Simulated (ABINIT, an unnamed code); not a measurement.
# How the form of the self-energy moves the gap of LiHF2 (C2/m), part 2 of 2

How much does the gap of LiHF2 (C2/m) depend on the approximation to the self-energy?

ABINIT 10.8.3.22 (patched build); PBEsol and many-body steps on it, plane waves. Known limits of the many-body steps: not at the basis limit; coarse k mesh.

So far. Step 5 (G0W0, Hybertsen-Louie plasmon pole): Against G0W0 in ABINIT (4×4×2 mesh, 30 bands, screening to 114.3 eV, Godby-Needs plasmon pole), the gap moves by +0.480 eV. Step 6 (G0W0, Engel-Farid plasmon pole): Against G0W0 in ABINIT (4×4×2 mesh, 30 bands, screening to 114.3 eV, Godby-Needs plasmon pole), the gap moves by −0.014 eV.

## Step 7: One-shot COHSEX

This step: one-shot COHSEX on PBEsol, plane waves, norm-conserving pseudopotentials.

The input, run.abi:

```
acell 3*1.0 Angstrom
rprim 
  2.547496000000 -1.534899000000 0.000000000000
  2.547496000000 1.534899000000 0.000000000000
  -2.526944000000 -0.000000000000 4.201520000000
ntypat 3
znucl 3 1 9
natom 4
typat 1 2 3 3
xred 
  0.000000000000 0.000000000000 0.000000000000
  0.000000000000 0.000000000000 0.500000000000
  0.209803000000 0.209803000000 0.750702000000
  0.790197000000 0.790197000000 0.249298000000
pp_dirpath "pseudos"
pseudos "Li.upf, H.upf, F.upf"
ecut 36
ngkpt 4 4 2
nshiftk 1
shiftk 0 0 0
kptopt 1
chksymbreak 0
istwfk *1
occopt 1
irdwfk 1
optdriver 4
nband 30
gwcalctyp 7
ecutsigx 36
symsigma 1
nkptgw 2
kptgw 
  0.0000000000 0.0000000000 0.5000000000
  0.0000000000 0.0000000000 0.0000000000
bdgw 
  8 11
  8 11
ecuteps 4.2
irdscr 1
indata_prefix "in"
outdata_prefix "out"
tmpdata_prefix "tmp"
```

The run is started by

```bash
$ abinit run.abi > log
```

Numbers of over 12 decimals in the logs are rounded to 6 here.

Log:

```text
.Version 10.8.3.22 of ABINIT. v10.8.2 released Aug 2026.

 Symmetries : space group C2/m (# 12); Bravais mC (1-face-center monocl.)
[... echo of the input left out ...]
== DATASET  1 ==================================================================
-   mpi_nproc: 1, omp_nthreads: -1 (-1 if OMP is not activated)

--- !DatasetInfo
iteration_state: {dtset: 1, }
dimensions: {natom: 4, nkpt: 14, mband: 30, nsppol: 1, nspinor: 1, nspden: 1, mpw: 2327, }
cutoff_energies: {ecut:  36.0, pawecutdg:  -1.0, }
[...]
Band     E0 <VxcDFT>   SigX SigC(E0)      Z dSigC/dE  Sig(E)    E-E0       E
[...]
10   5.807 -10.780  -6.129  -3.275   1.000   0.000  -9.405   1.376   7.183
       11  10.146  -8.563  -3.435  -3.543   1.000   0.000  -6.977   1.585  11.732

== END DATASET(S) ==============================================================
================================================================================

 -outvars: echo values of variables after computation  --------
           etotal      0.0000000000E+00
            nband          30
             nkpt          14
          spgroup          12
 [... the other variables as echoed above ...]

 Calculation completed.
```

This step gave:

```
quasiparticle gap on the points computed              : 13.98 eV
starting gap on the mesh                              : 8.408 eV
k of the valence top                                  : 0, 0, 0
k of the conduction bottom                            : 0, 0, 0
least direct quasiparticle gap on the computed points : 13.98 eV
```

Against G0W0 in ABINIT (4×4×2 mesh, 30 bands, screening to 114.3 eV, Godby-Needs plasmon pole), the gap moves by +1.344 eV.

## Step 8: One-shot Hartree-Fock

This step: one-shot Hartree-Fock on PBEsol, plane waves, norm-conserving pseudopotentials.

Edit run.abi of step 7 so:

```diff
@@ -26,4 +26,4 @@
 optdriver 4
-nband 30
-gwcalctyp 7
+nband 13
+gwcalctyp 5
 ecutsigx 36
@@ -37,4 +37,4 @@
   8 11
-ecuteps 4.2
-irdscr 1
+ixc_sigma 40
+fftgw 31
 indata_prefix "in"
```

The run is started by

```bash
$ abinit run.abi > log
```

Log:

```text
.Version 10.8.3.22 of ABINIT. v10.8.2 released Aug 2026.

 Symmetries : space group C2/m (# 12); Bravais mC (1-face-center monocl.)
[... echo of the input left out ...]
== DATASET  1 ==================================================================
-   mpi_nproc: 1, omp_nthreads: -1 (-1 if OMP is not activated)

--- !DatasetInfo
iteration_state: {dtset: 1, }
dimensions: {natom: 4, nkpt: 14, mband: 13, nsppol: 1, nspinor: 1, nspden: 1, mpw: 2327, }
cutoff_energies: {ecut:  36.0, pawecutdg:  -1.0, }
[...]
Band     E0 <VxcDFT>   SigX SigC(E0)      Z dSigC/dE  Sig(E)    E-E0       E
[...]
10   5.807 -10.780  -6.129   0.000   1.000   0.000  -6.129   4.651  10.459
       11  10.146  -8.563  -3.435   0.000   1.000   0.000  -3.435   5.128  15.274

== END DATASET(S) ==============================================================
================================================================================

 -outvars: echo values of variables after computation  --------
           etotal      0.0000000000E+00
            nband          13
             nkpt          14
          spgroup          12
 [... the other variables as echoed above ...]

 Calculation completed.
```

This step gave:

```yaml
quasiparticle_gap_on_the_points_computed: 20.45 eV
starting_gap_on_the_mesh: 8.408 eV
k_of_the_valence_top: 0, 0, 0
k_of_the_conduction_bottom: 0, 0, 0
least_direct_quasiparticle_gap_on_the_computed_points: 20.45 eV
```

Against G0W0 in ABINIT (4×4×2 mesh, 30 bands, screening to 114.3 eV, Godby-Needs plasmon pole), the gap moves by +7.811 eV.

## Step 9: Screening, 4×4×2 mesh, 30 bands, screening to 114.3 eV

This step: RPA screening on PBEsol, plane waves, norm-conserving pseudopotentials.

Edit run.abi of step 8 so:

```diff
@@ -25,16 +25,14 @@
 irdwfk 1
-optdriver 4
-nband 13
-gwcalctyp 5
-ecutsigx 36
-symsigma 1
-nkptgw 2
-kptgw 
-  0.0000000000 0.0000000000 0.5000000000
-  0.0000000000 0.0000000000 0.0000000000
-bdgw 
-  8 11
-  8 11
-ixc_sigma 40
-fftgw 31
+optdriver 3
+nband 30
+ecuteps 4.2
+inclvkb 2
+awtr 1
+symchi 1
+gwcalctyp 2
+nfreqre 16
+freqremax 40 eV
+nfreqim 8
+spmeth 1
+nomegasf 120
 indata_prefix "in"
```

The run is started by

```bash
$ abinit run.abi > log
```

Log:

```text
.Version 10.8.3.22 of ABINIT. v10.8.2 released Aug 2026.

 Symmetries : space group C2/m (# 12); Bravais mC (1-face-center monocl.)
[... echo of the input left out ...]
== DATASET  1 ==================================================================
-   mpi_nproc: 1, omp_nthreads: -1 (-1 if OMP is not activated)

--- !DatasetInfo
iteration_state: {dtset: 1, }
dimensions: {natom: 4, nkpt: 14, mband: 30, nsppol: 1, nspinor: 1, nspden: 1, mpw: 2327, }
cutoff_energies: {ecut:  36.0, pawecutdg:  -1.0, }
electrons: {nelect:   1.80000000E+01, charge:   0.00000000E+00, occopt:   1.00000000E+00, tsmear:   1.00000000E-02, }

 SCREENING: Calculation of the susceptibility and dielectric matrices

 Based on a program developped by R.W. Godby, V. Olevano, G. Onida, and L. Reining.
 Incorporated in ABINIT by V. Olevano, G.-M. Rignanese, and M. Torrent.
.Using double precision arithmetic ; gwpc =  8

[... cell and pseudopotentials left out ...]
--------------------------------------------------------------------------------

 ==== K-mesh for the wavefunctions ====
 Number of points in the irreducible wedge :    14
[... list of points left out ...]
 Together with  4 symmetry operations and time-reversal symmetry
 yields    32 points in the full Brillouin Zone.

 ==== Q-mesh for the screening function ====
 Number of points in the irreducible wedge :    14
[... list of points left out ...]
 Together with  4 symmetry operations and time-reversal symmetry
 yields    32 points in the full Brillouin Zone.

 setmesh: FFT mesh size selected  =    20x   20x   30
          total number of points  =        12000

 vcoul_init : cutoff-mode = AUXILIARY_FUNCTION
 q-points for optical limit:   1
     1)      0.000010    0.000020    0.000030

- screening: taking advantage of time-reversal symmetry
- Maximum band index for partially occupied states nbvw = 9
- Remaining bands to be divided among processors   nbcw = 21
- Number of bands treated by each node ~21

 Number of electrons calculated from density =   18.0000; Expected =   18.0000
 average of density, n =  0.081179
 r_s =    1.4327
 omega_plasma =   27.4839 [eV]

 calculating chi0 at frequencies [eV] :
  1    0.000000E+00    0.000000E+00
  2    2.666667E+00    0.000000E+00
  3    5.333333E+00    0.000000E+00
[...]
23    0.000000E+00    6.999676E+01
 24    0.000000E+00    9.855620E+01

--------------------------------------------------------------------------------
  q-point number  1        q = ( 0.000000, 0.000000, 0.000000) [r.l.u.]
--------------------------------------------------------------------------------
[... chi0 elements left out ...]
  [... further frequencies ...]

 No. of calculated frequencies >  15, stop printing
 For q-point:  0.000010 0.000020 0.000030
  dielectric constant =   2.0536
  dielectric constant without local fields =   2.1445

  Average fulfillment of the sum rule on Im[epsilon] for q-point    1 :     30.15  [%]
[... wings left out ...]
  q-point number  2        q = ( 0.250000, 0.000000, 0.000000) [r.l.u.]
--------------------------------------------------------------------------------
[... chi0 elements left out ...]
  [... further frequencies ...]

 No. of calculated frequencies >  15, stop printing
  Average fulfillment of the sum rule on Im[epsilon] for q-point    2 :     43.68  [%]

 [... 12 further q-points ...]
```

This step gave:

| Property | Result |
| --- | --- |
| ε∞ with local fields, on this mesh, along the program's q direction | 2.054 |
| the same without local fields | 2.144 |
| plasma frequency | 27.48 eV |
| plane waves in the screening matrix | 89 |

## Step 10: G0W0, contour deformation

This step: G0W0 on PBEsol, plane waves, norm-conserving pseudopotentials.

Edit run.abi of step 9 so:

```diff
@@ -25,14 +25,16 @@
 irdwfk 1
-optdriver 3
+optdriver 4
 nband 30
+gwcalctyp 2
+ecutsigx 36
+symsigma 1
+nkptgw 2
+kptgw 
+  0.0000000000 0.0000000000 0.5000000000
+  0.0000000000 0.0000000000 0.0000000000
+bdgw 
+  8 11
+  8 11
 ecuteps 4.2
-inclvkb 2
-awtr 1
-symchi 1
-gwcalctyp 2
-nfreqre 16
-freqremax 40 eV
-nfreqim 8
-spmeth 1
-nomegasf 120
+irdscr 1
 indata_prefix "in"
```

The run is started by

```bash
$ abinit run.abi > log
```

Log:

```text
.Version 10.8.3.22 of ABINIT. v10.8.2 released Aug 2026.

 Symmetries : space group C2/m (# 12); Bravais mC (1-face-center monocl.)
[... echo of the input left out ...]
== DATASET  1 ==================================================================
-   mpi_nproc: 1, omp_nthreads: -1 (-1 if OMP is not activated)

--- !DatasetInfo
iteration_state: {dtset: 1, }
dimensions: {natom: 4, nkpt: 14, mband: 30, nsppol: 1, nspinor: 1, nspden: 1, mpw: 2327, }
cutoff_energies: {ecut:  36.0, pawecutdg:  -1.0, }
[...]
Band     E0 <VxcDFT>   SigX SigC(E0)      Z dSigC/dE  Sig(E)    E-E0       E
[...]
11  10.146  -8.563  -3.435  -2.740   0.897  -0.114  -6.420   2.143  12.290
       11   0.000   0.000   0.000  -0.001   0.000   0.000  -0.001  -0.001  -0.001

== END DATASET(S) ==============================================================
================================================================================

 -outvars: echo values of variables after computation  --------
           etotal      0.0000000000E+00
            nband          30
             nkpt          14
          spgroup          12
 [... the other variables as echoed above ...]

 Calculation completed.
```

This step gave:

| Item | Value |
| --- | --- |
| G0W0 gap on the points computed | 12.62 eV |
| starting gap on the mesh | 8.408 eV |
| k of the valence top | 0, 0, 0 |
| k of the conduction bottom | 0, 0, 0 |
| least direct G0W0 gap on the computed points | 12.62 eV |

Against G0W0 in ABINIT (4×4×2 mesh, 30 bands, screening to 114.3 eV, Godby-Needs plasmon pole), the gap moves by −0.011 eV.

## Step 11: The runs together

| run | mesh | bands | screening cutoff (eV) | DFT gap (eV) | gap on the mesh (eV) | direct (eV) | ε∞ used |
| --- | --- | --- | --- | --- | --- | --- | --- |
| G0W0, Godby-Needs plasmon pole | 4×4×2 | 30 | 114.3 | 8.408 | 12.635 | 12.635 | 2.05 |
| G0W0, Hybertsen-Louie plasmon pole | 4×4×2 | 30 | 114.3 | 8.408 | 13.115 | 13.115 | 2.05 |
| G0W0, Engel-Farid plasmon pole | 4×4×2 | 30 | 114.3 | 8.408 | 12.621 | 12.621 | 2.05 |
| one-shot COHSEX | 4×4×2 | 30 | 114.3 | 8.408 | 13.979 | 13.979 | 2.05 |
| one-shot Hartree-Fock | 4×4×2 | - | - | 8.408 | 20.446 | 20.446 | - |
| G0W0, contour deformation | 4×4×2 | 30 | 114.3 | 8.408 | 12.624 | 12.624 | 2.05 |

## Step 12: Summary of results

```
G0W0, Godby-Needs plasmon pole     : 12.635 eV
G0W0, Hybertsen-Louie plasmon pole : 13.115 eV
G0W0, Engel-Farid plasmon pole     : 12.621 eV
one-shot COHSEX                    : 13.979 eV
one-shot Hartree-Fock              : 20.446 eV
G0W0, contour deformation          : 12.624 eV
known limits                       : not at the basis limit; coarse k mesh
```

In words: G0W0, Hybertsen-Louie plasmon pole: +0.480 eV against G0W0, Godby-Needs plasmon pole. G0W0, Engel-Farid plasmon pole: −0.014 eV against G0W0, Godby-Needs plasmon pole. One-shot COHSEX: +1.344 eV against G0W0, Godby-Needs plasmon pole. One-shot Hartree-Fock: +7.811 eV against G0W0, Godby-Needs plasmon pole. G0W0, contour deformation: −0.011 eV against G0W0, Godby-Needs plasmon pole. Bare exchange alone opens the gap to 20.45 eV; against G0W0, correlation takes back 7.81 eV. Static COHSEX lies above G0W0: it lacks the factor Z and overstates the Coulomb hole of the filled states. Bands and cutoff are finite, so the gap is not at the basis limit. The miss can reach some tenths of an eV and take either sign; the mesh is an error of its own. In the G0W0 runs levels were corrected at 2 k points alone, so a gap called «on the mesh» is the least over those, and an edge elsewhere would be missed. The 4×4×2 mesh is coarse for this cell, which bears on the long-range parts of exchange and screening.

[Paths, hosts, dates, memory and timing lines, banners, echoed tables and standing remarks are left out of the program output.]

[Logs are printed without paths, hosts, clocks, repeated set-up lines and the standing remarks that a program may print on its own settings, such as how far it seeks lower states.]

[Runs of the session that timed out or met a known fault of the program may be left out.]

[Hosts, paths, dates, database ids (printed as entryN), source tags and the programs' standing remarks are cut or masked in the printed files.]

[G0W0 gaps are taken among the corrected bands and points alone; a level outside them can change the order at an edge.]

[Where the unnamed code stands beside ABINIT at settings called matched, ABINIT's density can come from a denser mesh and the files from another edition; pairs whose starting gaps differed by over 0.03 eV were left out, so agreement reads better than it is.]
